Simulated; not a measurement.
# The vacancy V_Al in Al2O3 (R-3c) at charge −2, part 2 of 2

One charge state (−2) of a vacancy in Al2O3 (R-3c), run in a cell of 80 host atoms with 1 Al taken out.

Plane-wave PAW DFT, PBEsol; relaxation and single points of a defect supercell at fixed charge in a uniform background.

So far: Starting point; Relaxation, PBEsol.

## Step 3: Single point on the relaxed structure

Level of this step: plane-wave PAW DFT, PBEsol; single point of a charged defect supercell on the structure relaxed with PBEsol; PAW set soft_1.

Defect states can disperse in a cell of this size, so the energy is taken again at a 2×2×2 shifted mesh, on the relaxed structure. This run also reports how far each state near the gap is spread, and the spin density at the nuclei.

The sampling is now a 2×2×2 shifted mesh.

File qm2_M1.point/input.yaml:

```yaml
crystal:
  checkpoint: "../qm2_M1.relax.run"
  host: checkpoint
total_charge: -2
basis:
  ecutwfc: 420
  xc_grid: 2
hamiltonian:
  xc: pbesol
  pseudopotentials: { kind: paw, paw: { folder: soft_1 }, xc_functional: pbe }
kpoints:
  mp_grid: { grid: [2, 2, 2], shift: [0.5, 0.5, 0.5] }
magnetization:
  spin_polarized: true
  initial_magnetization: 1
  spin_locking: { lock_magnetization: hard }
scf:
  occupations: { method: fermi_dirac, width: 0.01 }
  max_iter: 100
output:
  forces: true
  eigenvalues: true
  charged_corrections:
    epsilon: [3.29, 3.29, 3.26]
    static_epsilon: [9.66, 9.66, 11.75]
    defect_position: [0.426023, 0.426023, 0.426023]
  eigenstates: { localisation: true }
  populations: true
  efg: {}
checkpoint:
  read: "../qm2_M1.relax.run"
  write: "../qm2_M1.point.run"
  compress: false
  write_wavefunctions: false
  write_every: 100000
```

On the command line:

```console
$ dft run input.yaml --threads 4 --pin off --max-ram 7536MiB --backend cpu --events-out ev --progress --plain --runs-dir out
```

Numbers of over 12 decimals in the logs are rounded to 6 here.

The program printed:

```text
[...]
crystal.checkpoint: the structure is that of <dir>, a `relax` run, at its step 6: its result, under pbesol at a charge of -2 e; 79 atoms read, 0 with a starting moment; crystal.structure_sha256 for this input is
[...]
Crystal: 79 atoms, lattice volume = 684.717 Å³
Basis set: ecut = 420 eV, 13355 PW (Γ), exchange–correlation on 144×144×144 points (8 copies of the dense FFT grid, shifted against one another)
Bands: 271, of which v1, the nominal top of the filled ones, is band 192 counted from 1 (191 counted from 0)
Symmetry: 1 space group operations
[...]
k-points: 4 of 8 (time reversal used)
[...]
Stability of the state it starts from, as read at its close in the collinear treatment: not read negative (Ritz values of 1 − χ₀K, real part plus size of imaginary part, from 0.99 to 1.1, by its mixing steps under no symmetry); [...]
Starting moments: Σ|m| = 1 μB on 79 of 79 sites; this step starts from the density that it was given
[...]
iter 1 solved again at ethr=1.41e-6 eV; its pass at ethr=3.10e-3 eV (dr2=5.39e-3 eV) is discarded
SCF iter   1: F=—  HF=-43278.986495 eV  |F-HF|=—  |Δ(HF+E_count)|=         —  Δρ=7.94e-4 (↑2.41e-4 ↓7.94e-4)  dr2=6.12e-3  dr2_m=8.72e-4  M=1.000 μB ∫|m|=1.077 μB  β_m=0.30  ethr=1.41e-6  ⟨swp⟩=10.8  Hψ=18254  notcnv=0  defer=28
[...]
spin=Collinear: Kerker preconditioning applied to the charge; magnetization (m = ρ↑ − ρ↓) channel mixes plain (no charge-response kernel on spin).
SCF iter   2: F=—  HF=-43278.985920 eV  |F-HF|=—  |Δ(HF+E_count)|=   5.75e-4  Δρ=3.83e-4 (↑1.78e-4 ↓3.83e-4)  dr2=1.55e-3  dr2_m=2.19e-4  M=1.000 μB ∫|m|=1.076 μB  β_m=0.40  ethr=1.41e-6  ⟨swp⟩=1.8  Hψ=2425  notcnv=0  defer=16
[...]
SCF iter  17: F=-43278.986134 eV  HF=-43278.986134 eV  |F-HF|=1.96e-9  |Δ(HF+E_count)|=  9.17e-10  Δρ=3.32e-7 (↑1.25e-7 ↓3.32e-7)  dr2=2.48e-9  dr2_m=1.78e-10  M=1.000 μB ∫|m|=1.075 μB  ethr=3.61e-12  ⟨swp⟩=2.0  Hψ=3389  notcnv=0
SCF 1 converged in 17 iterations: F = -43278.986134 eV  dr2 = 2.48e-9
[...]
SCF converged after 17 iterations
[...]
Magnetization: 1.0000 μB (192.0000 up, 191.0000 down)
Absolute magnetization: 1.0760 μB (∫|ρ↑−ρ↓|, with the PAW one-centre terms)
[...]
Per-site moments (μB) at R_I (Å): [(-0.000318228, 0.764104), (-5.686396370625976e-5, 0.766181), (4.195605336016394e-5, 0.766735), [... 76 left out ...]
Free energy (F): -43278.986134 eV
[...]
Internal energy: -43278.981370 eV  (E = F + TS)
E sigma→0 (E₀):  -43278.983752 eV
Entropy (-TS):   -0.004764 eV (-0.060 meV/atom)
Fermi energy:    7.828445 (↑ 10.621532, ↓ 7.828445) eV
[...]
--- Forces (eV/Å), atoms counted from 1 ---
  atom   1  Al     0.00025690     0.00016003    -0.00228756
  atom   2  Al    -0.00095118     0.00030067     0.02101196
  [... 14 atoms left out ...]
  atom  17  O      0.01253852    -0.00164096     0.02916889
  [... 1 atom left out ...]
  atom  19  O     -0.01137519     0.01188207    -0.00622550
  [... 4 atoms left out ...]
  atom  24  O     -0.00958648    -0.00904850     0.02770197
  atom  25  O      0.01835832     0.00954346    -0.00905507
  [... 6 atoms left out ...]
  atom  32  Al     0.02443336     0.02187950    -0.00771322
  [... 13 atoms left out ...]
  atom  46  O     -0.00534021     0.01097462     0.02973127
  [... 1 atom left out ...]
  atom  48  O     -0.00147209    -0.01560516    -0.00853126
  [... 3 atoms left out ...]
  atom  52  Al    -0.02966210     0.00409952    -0.01132111
  [... 9 atoms left out ...]
  atom  62  Al     0.01327352    -0.02774263    -0.01285434
  [... 17 atoms left out ...]
  max |Σ_I F_I| component: 1.02e-5 eV/Å
--- PAW observables at the nuclei: V_zz in 10²¹ V/m², potentials from the cell's mean, atoms counted from 1 ---
  atom   1  Al V_zz =    +0.493554   η = 0.0015   by run symmetry: allowed
            electrostatic potential = -1231.661134 V   contact ρ = 10081.595009 e/Å³   contact ρ_s (e/Å³): all electrons -0.021503, valence -0.021834
  [... 30 lines on atoms farther from the defect left out ...]
  atom  17  O  V_zz =    -4.359554   η = 0.5897   by run symmetry: allowed
[...]
atom  19  O  V_zz =    -2.452825   η = 0.4405   by run symmetry: allowed
[...]
atom  24  O  V_zz =    -4.363667   η = 0.5895   by run symmetry: allowed
[...]
atom  25  O  V_zz =    -2.405057   η = 0.4708   by run symmetry: allowed
[...]
atom  32  Al V_zz =    -1.184499   η = 0.8488   by run symmetry: allowed
[...]
atom  46  O  V_zz =    -4.364005   η = 0.5889   by run symmetry: allowed
[...]
atom  48  O  V_zz =    -2.402420   η = 0.4705   by run symmetry: allowed
[...]
atom  52  Al V_zz =    -1.189562   η = 0.8510   by run symmetry: allowed
[...]
atom  62  Al V_zz =    -1.191288   η = 0.8472   by run symmetry: allowed
[...]
F Makov-Payne    = n/a  (the rows are of the electrons' constant alone; dft place-levels tells what screens the charge)
[...]
--- Band table (eV; the first three rows and the last of 8) ---
[...]
[... further k-points left out ...]
--- Löwdin populations: 79 sites ---
  site symbol       q [e]    m [muB]
     0     Al      1.7590    -0.0023
     1     Al      1.7628    -0.0003
  [... 14 atoms left out ...]
    16      O      6.8028     0.0511
  [... 1 atom left out ...]
    18      O      6.7302     0.2077
  [... 4 atoms left out ...]
    23      O      6.8029     0.0510
    24      O      6.7322     0.2037
  [... 6 atoms left out ...]
    31     Al      1.7456    -0.0045
  [... 13 atoms left out ...]
    45      O      6.8029     0.0510
  [... 1 atom left out ...]
    47      O      6.7322     0.2038
  [... 3 atoms left out ...]
    51     Al      1.7456    -0.0044
  [... 9 atoms left out ...]
    61     Al      1.7456    -0.0044
  [... 17 atoms left out ...]
  spilling = 0.008076 (of n_electrons = 383.000000)
```

Elapsed: 2.6 min, on 4 threads of Intel Xeon Platinum 8259CL at 2.50GHz (Skylake/Cascade Lake), shared host; peak memory 3.9 GiB.

In the SCF lines HF is the Harris–Foulkes energy and dr2 the Hartree energy of the density residual, in eV; the loop may stop once dr2 is under the threshold and the program's other checks hold. Hψ counts applications of the Hamiltonian.

Under PBEsol at a 2×2×2 shifted mesh the largest force component on this structure is 0.06 eV/Å.

States next to the filling edge at the first k-point, on the run's own zero (eigenstates.tsv). The participation number counts the atoms that a state is spread over, of 79; bands count from 0.

```csv
spin,band,energy (eV),occupation,participation,largest share on,share
down,185,7.105,1.00,37.4,O8,0.07
down,186,7.202,1.00,13.6,O48,0.15
down,187,7.607,1.00,10.9,O24,0.17
down,188,7.610,1.00,10.3,O46,0.18
down,189,7.631,1.00,7.4,O46,0.21
down,190,7.824,0.61,6.9,O25,0.21
down,191,7.872,0.01,9.6,O19,0.18
down,192,13.633,0.00,77.4,O36,0.02
down,193,15.105,0.00,77.0,O14,0.02
down,194,16.088,0.00,65.1,Al21,0.02
down,195,16.311,0.00,70.7,Al30,0.02
up,186,7.079,1.00,32.2,O9,0.08
up,187,7.386,1.00,13.7,O19,0.15
up,188,7.423,1.00,9.0,O48,0.19
up,189,7.480,1.00,9.5,O17,0.18
up,190,7.544,1.00,7.2,O46,0.21
up,191,7.616,1.00,9.8,O24,0.17
up,192,13.623,0.00,77.5,O36,0.02
up,193,15.096,0.00,77.1,O14,0.02
up,194,16.083,0.00,65.1,Al21,0.02
up,195,16.308,0.00,70.7,Al30,0.02
up,196,16.311,0.00,55.6,O28,0.03
```

Valence electrons by atom (Löwdin), nearest atoms first, with the excess over far atoms of the same element, which can also hold differences between inequivalent host sites (the log counts sites from 0):

```csv
atom,distance from the centre (Å),electrons,excess
O48,2.01,6.732,-0.049
O19,2.01,6.730,-0.051
O25,2.01,6.732,-0.049
O17,2.11,6.803,0.022
O46,2.11,6.803,0.022
O24,2.11,6.803,0.022
Al1,2.46,1.759,-0.003
Al52,2.66,1.746,-0.017
```

The largest moments in the atoms' spheres: O19 0.16, O48 0.16, O25 0.16, O75 0.05, O78 0.04, O79 0.04 μB.

Isotropic hyperfine couplings from the contact spin densities (Fermi contact term with core polarisation, no dipolar part), the largest:

```csv
atom,isotope,distance from the centre (Å),contact spin density (e/Å³),A (MHz)
O19,17O,2.01,0.146,-13.1
O25,17O,2.01,0.144,-12.9
O48,17O,2.01,0.144,-12.9
Al70,27Al,5.76,-0.0587,-10.1
Al33,27Al,3.50,-0.0439,-7.6
Al32,27Al,2.66,-0.0435,-7.5
Al53,27Al,3.50,-0.0432,-7.5
Al63,27Al,3.50,-0.0432,-7.5
Al52,27Al,2.66,-0.0430,-7.4
Al62,27Al,2.66,-0.0430,-7.4
```

From the caveats of place-levels on the PBEsol run of this state at a 2×2×2 shifted mesh, each cut to its opening words:

- charge −2 (1 μB): how wide its charge is, is not read beside other atoms or cores, and a band state would take no correction

## Step 4: What came out

- charge: −2
- total moment: 1.00 μB, locked in the input
- energy gained in the first finished relaxation of this state as set up: 5.08 eV, from the randomly displaced start
- largest displacement from the ideal sites: 0.20 Å
- atoms nearest to the centre: O 2.01, O 2.01, O 2.01, O 2.11, O 2.11, O 2.11 Å
- correction by place-levels, image charge and alignment (PBEsol): 1.50 eV
- states at the filling edge: filled in part
- largest moment in an atom's sphere: 0.16 μB on O19; 2 others come within a tenth of that

What this shows: At charge −2 the cell relaxes by 5.08 eV from its start (a figure that depends in part on that start) in its first finished relaxation; after the last one (PBEsol) atoms stand up to 0.20 Å from the ideal sites. place-levels (PBEsol) holds charge −2 at 1 μB, and puts (−1/−2) at 1.16 eV and (−2/−3) at 1.80 eV above the valence top, with a gap of 6.04 eV. The energy fell by 5.084 eV from the randomly displaced start; against the sites as typed, Al1 ends farthest off, by 0.20 Å. Under PBEsol at a 2×2×2 shifted mesh, some levels at the filling edge are filled in part, under a smearing of 0.01 eV. Keep in mind: PBEsol makes the gap too small and tends to spread out bound carriers.

[Logs are printed without paths, hosts, clocks, repeated set-up lines and the standing remarks that a program may print on its own settings, such as how far it seeks lower states.]

[Hosts, paths, dates, database ids (printed as entryN), source tags and the programs' standing remarks are cut or masked in the printed files.]

[A defect's name tells the site on which it was built; relaxed atoms can leave that site.]

[For some hosts the program warned that the k-mesh of the response run may be too coarse for force constants and the static dielectric constant; such warnings are not shown here.]
